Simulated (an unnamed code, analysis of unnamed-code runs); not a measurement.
**K2TiF6 (P-3m1): a line between two Ti sites for an added electron**

Aim: the energy barrier that a trapped electron meets when it moves from one Ti atom to another one nearby in K2TiF6 (P-3m1). The model is a cell of 54 host atoms.

Program: the unnamed code. Level of theory: plane-wave PAW DFT, PBEsol+U; relaxation of all atoms of a supercell at fixed charge in a uniform background; PAW set soft_1. Results are calculated unless marked as measured.

This is a report of a sequence of runs, with most program output left out.

### 1. Set-up

The cell holds 54 atoms: 12 K, 6 Ti and 36 F. Its edges and angles: a = 9.893 Å, b = 9.893 Å, c = 9.275 Å, α = 90.0°, β = 90.0°, γ = 120.0°. It derives from K2TiF6 (space group P-3m1). Nearest the centre at fractional (0.333, 0.667, 0.250): F26 at 2.01 Å, F16 at 2.01 Å, F20 at 2.01 Å, F11 at 2.01 Å, F22 at 2.01 Å, F14 at 2.01 Å, Ti8 at 2.32 Å, Ti35 at 2.32 Å.

Hubbard terms: Ti d 5.0 eV. They were chosen, not fitted, to curb self-interaction in the shells named, the trial site's among them. The two sites are Ti35 and Ti8. The cell's shortest repeat is 9.3 Å.

### 2. The cell without the carrier

The neutral cell is relaxed first, from small random displacements, so that bond lengths and moments with the carrier can be set beside those of a relaxed cell without it.

neutral.relax/input.yaml

```yaml
crystal:
  lattice:
    - [8.56746881, 4.94643042, 0.0]
    - [-8.56746881, 4.94643042, 0.0]
    - [0.0, 0.0, 9.27479502]
  atoms:
    - { symbol: K, position: [0.0, 0.666667, 0.349795] }
    - { symbol: K, position: [0.333333, 0.333333, 0.349795] }
    - { symbol: K, position: [0.666667, 0.0, 0.349795] }
    - { symbol: K, position: [0.0, 0.333333, 0.150205] }
    - { symbol: K, position: [0.333333, 0.0, 0.150205] }
    - { symbol: K, position: [0.666667, 0.666667, 0.150205] }
    - { symbol: Ti, position: [0.0, 0.0, 0.0] }
    - { symbol: Ti, position: [0.333333, 0.666667, 0.0] }
[... 42 atom lines left out ...]
    - { symbol: F, position: [0.842859, 0.0, 0.612627] }
    - { symbol: F, position: [0.0, 0.842859, 0.612627] }
    - { symbol: F, position: [0.333333, 0.509526, 0.612627] }
    - { symbol: F, position: [0.666667, 0.176192, 0.612627] }
basis:
  ecutwfc: 420
  xc_grid: 2
hamiltonian:
  xc: pbesol
  hubbard:
    sites: [{ species: Ti, l: d, u_eff: 5.0 }]
    projectors: ortho-atomic
  pseudopotentials: { kind: paw, paw: { folder: soft_1 }, xc_functional: pbe }
kpoints:
  mp_grid: { grid: [1, 1, 1] }
scf:
  occupations: { method: fermi_dirac, width: 0.01 }
  max_iter: 120
  lower_state_search: "off"
output:
  forces: true
relax:
  f_tol: 0.02
  max_steps: 70
  random_displacement: { amplitude: 0.04, seed: 9912 }
checkpoint:
  write: "../neutral.relax.run"
  compress: false
  write_wavefunctions: true
  write_every: 100000
```

Command:

```sh
dft run input.yaml --threads 8 --pin off --max-ram 17899MiB --backend cpu --events-out ev --progress --plain --runs-dir out
```

Elapsed: 12 s, on 8 threads of Arm Neoverse V2, shared host; peak memory 1 GiB; 86 s of CPU time.

The largest displacement from an ideal site is 0.023 Å.

### 3. The electron on the first site

The nearest neighbour or neighbours of the site start displaced and the site's starting moment is changed by the carrier's spin, since a carrier doesn't trap itself in the undistorted lattice.

A.relax/input.yaml

```yaml
crystal:
  lattice:
    - [8.56746881, 4.94643042, 0.0]
    - [-8.56746881, 4.94643042, 0.0]
    - [0.0, 0.0, 9.27479502]
  atoms:
    - { symbol: K, position: [0.000547, 0.666186, 0.347557] }
    - { symbol: K, position: [0.332632, 0.332836, 0.34804] }
    - { symbol: K, position: [0.667575, 7.9e-05, 0.348579] }
    - { symbol: K, position: [0.0005, 0.333062, 0.150146] }
    - { symbol: K, position: [0.333574, -0.00019, 0.152451] }
    - { symbol: K, position: [0.666563, 0.665879, 0.150936] }
    - { symbol: Ti, position: [0.000152, -0.001211, -0.000878] }
    - { symbol: Ti, position: [0.334267, 0.666763, -0.000112] }
[... 42 atom lines left out ...]
    - { symbol: F, position: [0.841798, -0.000702, 0.611977] }
    - { symbol: F, position: [0.000414, 0.841724, 0.611998] }
    - { symbol: F, position: [0.332861, 0.495653, 0.621661] }
    - { symbol: F, position: [0.666493, 0.175224, 0.612536] }
total_charge: -1
basis:
  ecutwfc: 420
  xc_grid: 2
hamiltonian:
  xc: pbesol
  hubbard:
    sites: [{ species: Ti, l: d, u_eff: 5.0 }]
    projectors: ortho-atomic
  pseudopotentials: { kind: paw, paw: { folder: soft_1 }, xc_functional: pbe }
kpoints:
  mp_grid: { grid: [1, 1, 1] }
magnetization:
  spin_polarized: true
  initial_magnetization: 1
  spin_locking: { lock_magnetization: hard }
scf:
  occupations: { method: fermi_dirac, width: 0.01 }
  max_iter: 120
  lower_state_search: "off"
output:
  forces: true
relax:
  f_tol: 0.015
  max_steps: 70
  escape_saddle: false
checkpoint:
  write: "../A.relax.run"
  compress: false
  write_wavefunctions: true
  write_every: 100000
```

Elapsed: 65 s, on 8 threads; peak memory 1.6 GiB; 8.1 min of CPU time.

Relaxation path:

| step | energy less that of the first step (eV) | largest force component (eV/Å) |
| --- | --- | --- |
| 1 | 0.0000 | 0.5082 |
| 2 | -0.2330 | 0.2752 |
| 3 | -0.3103 | 0.0818 |
| 4 | -0.3155 | 0.0219 |
| 5 | -0.3169 | 0.0078 |

The atoms that moved most (Å):

| atom | dx | dy | dz | length |
| --- | --- | --- | --- | --- |
| K33 | -0.129 | -0.056 | -0.089 | 0.166 |
| K32 | 0.128 | -0.062 | -0.082 | 0.164 |
| K1 | 0.126 | 0.055 | 0.087 | 0.163 |
| K2 | -0.122 | 0.061 | 0.086 | 0.162 |
| K3 | -0.002 | -0.102 | 0.082 | 0.131 |
| K31 | 0.004 | 0.099 | -0.083 | 0.129 |
| F49 | 0.057 | -0.010 | -0.040 | 0.070 |
| K4 | 0.000 | 0.005 | 0.069 | 0.070 |

The moves above count from the input, in which the site's nearest neighbours were already displaced; the distances below compare with the cell without the carrier.

Distances from Ti35 without and with the electron:

| atom | without (Å) | with (Å) |
| --- | --- | --- |
| F11 | 1.88 | 1.97 |
| F53 | 1.88 | 1.98 |
| F47 | 1.88 | 2.01 |
| F49 | 1.88 | 1.97 |
| F16 | 1.88 | 2.01 |
| F14 | 1.88 | 1.98 |

The largest changes of the moments are 0.71 μB on Ti35, 0.01 μB on F47 and 0.01 μB on F16. The largest part sits on the chosen site.

### 4. The electron on the second site

The same start is made on the second site, to get the end of the hop.

B.relax/input.yaml

```yaml
crystal:
  lattice:
    - [8.56746881, 4.94643042, 0.0]
    - [-8.56746881, 4.94643042, 0.0]
    - [0.0, 0.0, 9.27479502]
  atoms:
    - { symbol: K, position: [0.000547, 0.666186, 0.347557] }
    - { symbol: K, position: [0.332632, 0.332836, 0.34804] }
[... 8 atom lines left out ...]
    - { symbol: F, position: [0.491713, 0.666376, 0.387567] }
[... 2 atom lines left out ...]
    - { symbol: F, position: [0.333721, 0.824906, 0.387163] }
[... 1 atom line left out ...]
    - { symbol: F, position: [0.175381, 0.508979, 0.386836] }
[... 3 atom lines left out ...]
    - { symbol: F, position: [0.504947, 0.836608, 0.121895] }
[... 1 atom line left out ...]
    - { symbol: F, position: [0.163672, 0.667088, 0.121441] }
[... 3 atom lines left out ...]
    - { symbol: F, position: [0.334266, 0.495973, 0.121631] }
[... 27 atom lines left out ...]
    - { symbol: F, position: [0.666493, 0.175224, 0.612536] }
total_charge: -1
basis:
  ecutwfc: 420
  xc_grid: 2
hamiltonian:
  xc: pbesol
  hubbard:
    sites: [{ species: Ti, l: d, u_eff: 5.0 }]
    projectors: ortho-atomic
  pseudopotentials: { kind: paw, paw: { folder: soft_1 }, xc_functional: pbe }
kpoints:
  mp_grid: { grid: [1, 1, 1] }
magnetization:
  spin_polarized: true
  initial_magnetization: 1
  spin_locking: { lock_magnetization: hard }
scf:
  occupations: { method: fermi_dirac, width: 0.01 }
  max_iter: 120
  lower_state_search: "off"
output:
  forces: true
relax:
  f_tol: 0.015
  max_steps: 70
  escape_saddle: false
checkpoint:
  write: "../B.relax.run"
  compress: false
  write_wavefunctions: true
  write_every: 100000
```

Wall time 47 s (8 threads); peak memory 1.6 GiB; 5.8 min of CPU time.

Distances from Ti8 without and with the electron:

| atom | without (Å) | with (Å) |
| --- | --- | --- |
| F41 | 1.88 | 1.97 |
| F20 | 1.88 | 1.97 |
| F22 | 1.88 | 2.01 |
| F38 | 1.88 | 2.01 |
| F26 | 1.88 | 1.97 |
| F43 | 1.88 | 1.98 |

The largest changes of the moments are 0.71 μB on Ti8, 0.01 μB on F22 and 0.01 μB on F38. The largest part sits on the chosen site.

### 5. Points on the line between the two structures

All atoms move on the straight line between the two relaxed structures, 4.45 amu^1/2 Å long in mass-weighted terms. Each point starts from the state of the point before, once from either end, so that both localised states can be followed; the midpoint is also started with the carrier shared.

A.x0500/input.yaml

```yaml
crystal:
  lattice:
    - [8.56746881, 4.94643042, 0.0]
    - [-8.56746881, 4.94643042, 0.0]
    - [0.0, 0.0, 9.27479502]
  atoms:
    - { symbol: K, position: [0.007234, 0.66524, 0.349187] }
    - { symbol: K, position: [0.332814, 0.339993, 0.34966] }
[... 8 atom lines left out ...]
    - { symbol: F, position: [0.497093, 0.667996, 0.385739] }
[... 2 atom lines left out ...]
    - { symbol: F, position: [0.335708, 0.829788, 0.38494] }
[... 1 atom line left out ...]
    - { symbol: F, position: [0.168884, 0.501531, 0.385444] }
[... 3 atom lines left out ...]
    - { symbol: F, position: [0.497428, 0.827841, 0.114175] }
[... 1 atom line left out ...]
    - { symbol: F, position: [0.169121, 0.666856, 0.113953] }
[... 3 atom lines left out ...]
    - { symbol: F, position: [0.335709, 0.505054, 0.114719] }
[... 27 atom lines left out ...]
    - { symbol: F, position: [0.667377, 0.176339, 0.61327] }
total_charge: -1
basis:
  ecutwfc: 420
  xc_grid: 2
hamiltonian:
  xc: pbesol
  hubbard:
    sites: [{ species: Ti, l: d, u_eff: 5.0 }]
    projectors: ortho-atomic
  pseudopotentials: { kind: paw, paw: { folder: soft_1 }, xc_functional: pbe }
kpoints:
  mp_grid: { grid: [1, 1, 1] }
magnetization:
  spin_polarized: true
  initial_magnetization: 1
  spin_locking: { lock_magnetization: hard }
scf:
  occupations: { method: fermi_dirac, width: 0.01 }
  max_iter: 120
  lower_state_search: "off"
output:
  forces: true
  eigenvalues: true
  eigenstates: { localisation: true }
  write_density: true
  write_potential: true
  volumetric_format: npy
checkpoint:
  read: "../A.x0375.run"
  write: "../A.x0500.run"
  compress: false
  write_wavefunctions: true
  write_every: 100000
```

The job ended after 2 min (8 threads; peak memory 1.8 GiB; 15 min of CPU time).

From eigenstates.tsv, first k-point; energies on the run's zero. The participation number counts the atoms that a state is spread over, of 54; bands count from 0.

| spin | band | energy (eV) | occupation | participation | largest share on | share |
| --- | --- | --- | --- | --- | --- | --- |
| down | 210 | 1.876 | 1.00 | 11.4 | F26 | 0.13 |
| down | 211 | 1.890 | 1.00 | 11.0 | F20 | 0.12 |
| down | 212 | 1.929 | 1.00 | 10.9 | F43 | 0.11 |
| down | 213 | 1.938 | 1.00 | 11.2 | F16 | 0.13 |
| down | 214 | 1.947 | 1.00 | 9.8 | F38 | 0.13 |
| down | 215 | 1.950 | 1.00 | 11.0 | F47 | 0.13 |
| down | 216 | 6.929 | 0.00 | 5.9 | Ti9 | 0.21 |
| down | 217 | 6.969 | 0.00 | 6.0 | Ti9 | 0.21 |
| down | 218 | 6.970 | 0.00 | 6.0 | Ti9 | 0.21 |
| down | 219 | 6.991 | 0.00 | 5.9 | Ti9 | 0.21 |
| down | 220 | 6.996 | 0.00 | 6.1 | Ti9 | 0.20 |
| up | 211 | 1.902 | 1.00 | 11.1 | F20 | 0.12 |
| up | 212 | 1.942 | 1.00 | 11.5 | F16 | 0.11 |
| up | 213 | 1.953 | 1.00 | 11.3 | F16 | 0.12 |
| up | 214 | 1.960 | 1.00 | 10.3 | F47 | 0.14 |
| up | 215 | 1.964 | 1.00 | 11.1 | F22 | 0.12 |
| up | 216 | 5.879 | 0.88 | 3.4 | Ti35 | 0.38 |
| up | 217 | 5.918 | 0.12 | 3.5 | Ti8 | 0.37 |
| up | 218 | 6.928 | 0.00 | 5.9 | Ti9 | 0.21 |
| up | 219 | 6.968 | 0.00 | 6.0 | Ti9 | 0.21 |
| up | 220 | 6.969 | 0.00 | 6.0 | Ti9 | 0.20 |
| up | 221 | 6.991 | 0.00 | 5.9 | Ti9 | 0.21 |

The largest moments in the atoms' spheres: Ti35 0.39, Ti8 0.39, F53 -0.01, F14 -0.01, F38 -0.01, F22 -0.01 μB.

Spin density in the ac plane at fractional y = 0.667, through the centre, with atoms of K and Ti and F within 0.45 Å of it.

Values in e/Å³, 13 rows by 16 columns, each cell a mean:
```
 0.00  0.00  0.00  0.00  0.02  0.15  0.05  0.00  0.00  0.00  0.00  0.00  0.00  0.00  0.00  0.00
 0.00  0.00  0.00  0.00  0.00  0.00  0.00 -0.01 -0.01  0.00  0.00  0.00  0.00  0.00  0.00  0.00
 0.00  0.00  0.00  0.00  0.00  0.00  0.00  0.00  0.00  0.00  0.00  0.00  0.00  0.00  0.00  0.00
 0.00  0.00  0.00  0.00  0.00  0.00  0.00  0.00  0.00  0.00  0.00  0.00  0.00  0.00  0.00  0.00
 0.00  0.00 -0.01 -0.01  0.00  0.00  0.00  0.00  0.00  0.00  0.00  0.00  0.00  0.00  0.00  0.00
 0.00  0.00 -0.01  0.00  0.02  0.09  0.11  0.02  0.00  0.00  0.00  0.00  0.00  0.00  0.00  0.00
 0.00  0.00  0.00  0.02  0.20  0.36  0.15  0.01  0.00  0.00  0.00  0.00  0.00  0.00  0.00  0.00
 0.00  0.00  0.00  0.01  0.05  0.02  0.01 -0.01 -0.01  0.00  0.00  0.00  0.00  0.00  0.00  0.00
 0.00  0.00  0.00  0.00  0.00  0.00  0.00  0.00  0.00  0.00  0.00  0.00  0.00  0.00  0.00  0.00
 0.00  0.00  0.00  0.00  0.00  0.00  0.00  0.00  0.00  0.00  0.00  0.00  0.00  0.00  0.00  0.00
 0.00  0.00  0.00  0.00  0.00  0.00  0.00  0.00  0.00  0.00  0.00  0.00  0.00  0.00  0.00  0.00
 0.00  0.00 -0.01 -0.01  0.00  0.00  0.00  0.00  0.00  0.00  0.00  0.00  0.00  0.00  0.00  0.00
 0.00  0.00  0.00  0.00  0.07  0.27  0.05  0.00  0.00  0.00  0.00  0.00  0.00  0.00  0.00  0.00
```
Columns run along a (9.9 Å), rows up along c (9.3 Å). Atoms in or near the plane, at fractional coordinates: K at (0.01, 0.35), K at (0.66, 0.15), Ti at (0.33, 0.00), F at (0.50, 0.39), F at (0.17, 0.11), K at (0.01, 0.85), K at (0.66, 0.65), Ti at (0.33, 0.50), F at (0.50, 0.89), F at (0.17, 0.61).

Valence density in the ac plane at fractional y = 0.667, through the centre, with atoms of K and Ti and F within 0.45 Å of it. It is the smooth field of the valence electrons, not physical close to the nuclei.

Values in units of 1e0 e/Å³, 13 rows by 16 columns, each cell a mean:
```
0.8 0.2 0.1 0.1 1.7 5.3 1.8 1.7 2.3 0.3 0.0 0.0 0.0 0.0 0.1 0.5
3.6 1.2 0.1 0.1 0.1 0.2 0.4 5.0 7.5 0.7 0.0 0.0 0.0 0.0 0.3 2.6
2.7 0.8 0.1 0.0 0.0 0.0 0.1 0.6 0.8 0.2 0.1 0.1 0.0 0.0 0.2 1.9
0.2 0.1 0.4 0.3 0.1 0.0 0.0 0.0 0.1 0.6 1.9 1.2 0.2 0.0 0.0 0.2
0.0 0.5 5.8 4.4 0.4 0.1 0.1 0.1 0.1 1.4 4.0 2.8 0.4 0.0 0.0 0.0
0.0 0.4 3.8 3.0 1.3 3.3 1.1 0.1 0.1 0.4 1.3 0.8 0.1 0.0 0.0 0.0
0.1 0.1 0.2 0.3 3.1 9.0 3.0 0.5 0.4 0.1 0.1 0.0 0.0 0.0 0.0 0.1
2.3 0.7 0.1 0.1 0.5 1.4 0.8 4.6 6.1 0.5 0.0 0.0 0.0 0.0 0.2 1.4
3.9 1.4 0.1 0.1 0.1 0.1 0.2 2.7 3.5 0.4 0.0 0.0 0.0 0.0 0.3 2.7
1.1 0.3 0.1 0.1 0.0 0.0 0.0 0.1 0.1 0.2 0.5 0.4 0.1 0.0 0.1 0.7
0.1 0.3 2.0 1.4 0.2 0.0 0.1 0.0 0.1 1.1 3.4 2.5 0.3 0.0 0.0 0.0
0.0 0.7 7.5 5.1 0.6 0.6 0.3 0.1 0.1 0.9 3.0 2.1 0.3 0.0 0.0 0.0
0.0 0.2 0.9 0.8 2.6 7.7 2.5 0.2 0.1 0.1 0.3 0.2 0.0 0.0 0.0 0.0
```
Columns run along a (9.9 Å), rows up along c (9.3 Å). Atoms in or near the plane, at fractional coordinates: K at (0.01, 0.35), K at (0.66, 0.15), Ti at (0.33, 0.00), F at (0.50, 0.39), F at (0.17, 0.11), K at (0.01, 0.85), K at (0.66, 0.65), Ti at (0.33, 0.50), F at (0.50, 0.89), F at (0.17, 0.61).

Electrostatic potential energy in the ac plane at fractional y = 0.667, through the centre, with atoms of K and Ti and F within 0.45 Å of it. With pseudopotentials it is smooth inside the atoms' cores, unlike the true potential.

Ten even steps from '0' (-40 eV) to '9' (11 eV), each cell a mean:
```
8899997300027889999999999998
4578998632356215999999999875
0158999877785002899999999841
0048999999997325999999999730
0258999999999889999999999852
5689999999999999987789999986
8999999999999999742368999998
9998558999999998510037999999
9995004888899998510037999999
9995003754578998731258999999
9998546510147999876789999999
9999997300026899999999999999
8899997400037789999999999998
4578998632355225999999999875
0148999877784003899999999851
0037999999997225999999999740
0258999999999889999999999852
5689999999999999987789999986
8999999999999999753368999998
9998558999999998510037999999
9994004888899998510027999999
9994003764578998731258999999
9998547510147999876789999999
9999997300026899999999999999
```
Columns run along a (9.9 Å; values clipped at the 3rd and 97th percentile), rows up along c (9.3 Å). Atoms in or near the plane, at fractional coordinates: K at (0.01, 0.35), K at (0.66, 0.15), Ti at (0.33, 0.00), F at (0.50, 0.39), F at (0.17, 0.11), K at (0.01, 0.85), K at (0.66, 0.65), Ti at (0.33, 0.50), F at (0.50, 0.89), F at (0.17, 0.61).

Free energies from the first end:

| started from | fraction | energy (eV) | moment change on Ti35 (μB) | on Ti8 (μB) |
| --- | --- | --- | --- | --- |
| first site | 0 | 0.000 | 0.71 | 0.00 |
| first site | 0.125 | 0.033 | 0.70 | 0.00 |
| first site | 0.25 | 0.132 | 0.70 | 0.00 |
| first site | 0.375 | 0.294 | 0.69 | 0.00 |
| first site | 0.5 | 0.459 | 0.39 | 0.39 |
| first site | 0.625 | 0.294 | 0.00 | 0.69 |
| second site | 0.875 | 0.033 | 0.00 | 0.70 |
| second site | 0.75 | 0.132 | 0.00 | 0.70 |
| second site | 0.625 | 0.294 | 0.00 | 0.69 |
| second site | 0.5 | 0.471 | 0.37 | 0.41 |
| second site | 0.375 | 0.294 | 0.69 | 0.00 |
| shared | 0.5 | 0.459 | 0.39 | 0.39 |
| second site | 1 | 0.000 | 0.00 | 0.71 |

### 6. Results

```yaml
distance_of_the_two_sites_without_the_carrier: 4.64 Å
```

The highest point of the line lies 0.46 eV above the first end, but there the electron is shared along a chain of sites and their images, so this is no barrier of a single pair, which may be higher, and the image-charge term need not cancel. The second site lies about half a repeat away: the first meets it and its image at 4.64 and 4.64 Å, so the cell models a chain, and nothing is concluded on the coupling of a single pair. No run compares the localised electron with one spread in the band, so its binding is unknown. The program's search for lower electronic states was switched off in all runs, so that each state is followed; none is shown to be the lowest at its structure. No image-charge correction is applied; it nearly cancels along the line while the charge stays localised. Limits: sampling at the zone centre alone can move energies of charged and open-shell states by tenths of an eV or more in cells of this size; gap and trapping depend on the U chosen (Ti d 5.0 eV).

[Logs are printed without paths, hosts, clocks, repeated set-up lines and the standing remarks that a program may print on its own settings, such as how far it seeks lower states.]

[Hosts, paths, dates, database ids (printed as entryN), source tags and the programs' standing remarks are cut or masked in the printed files.]
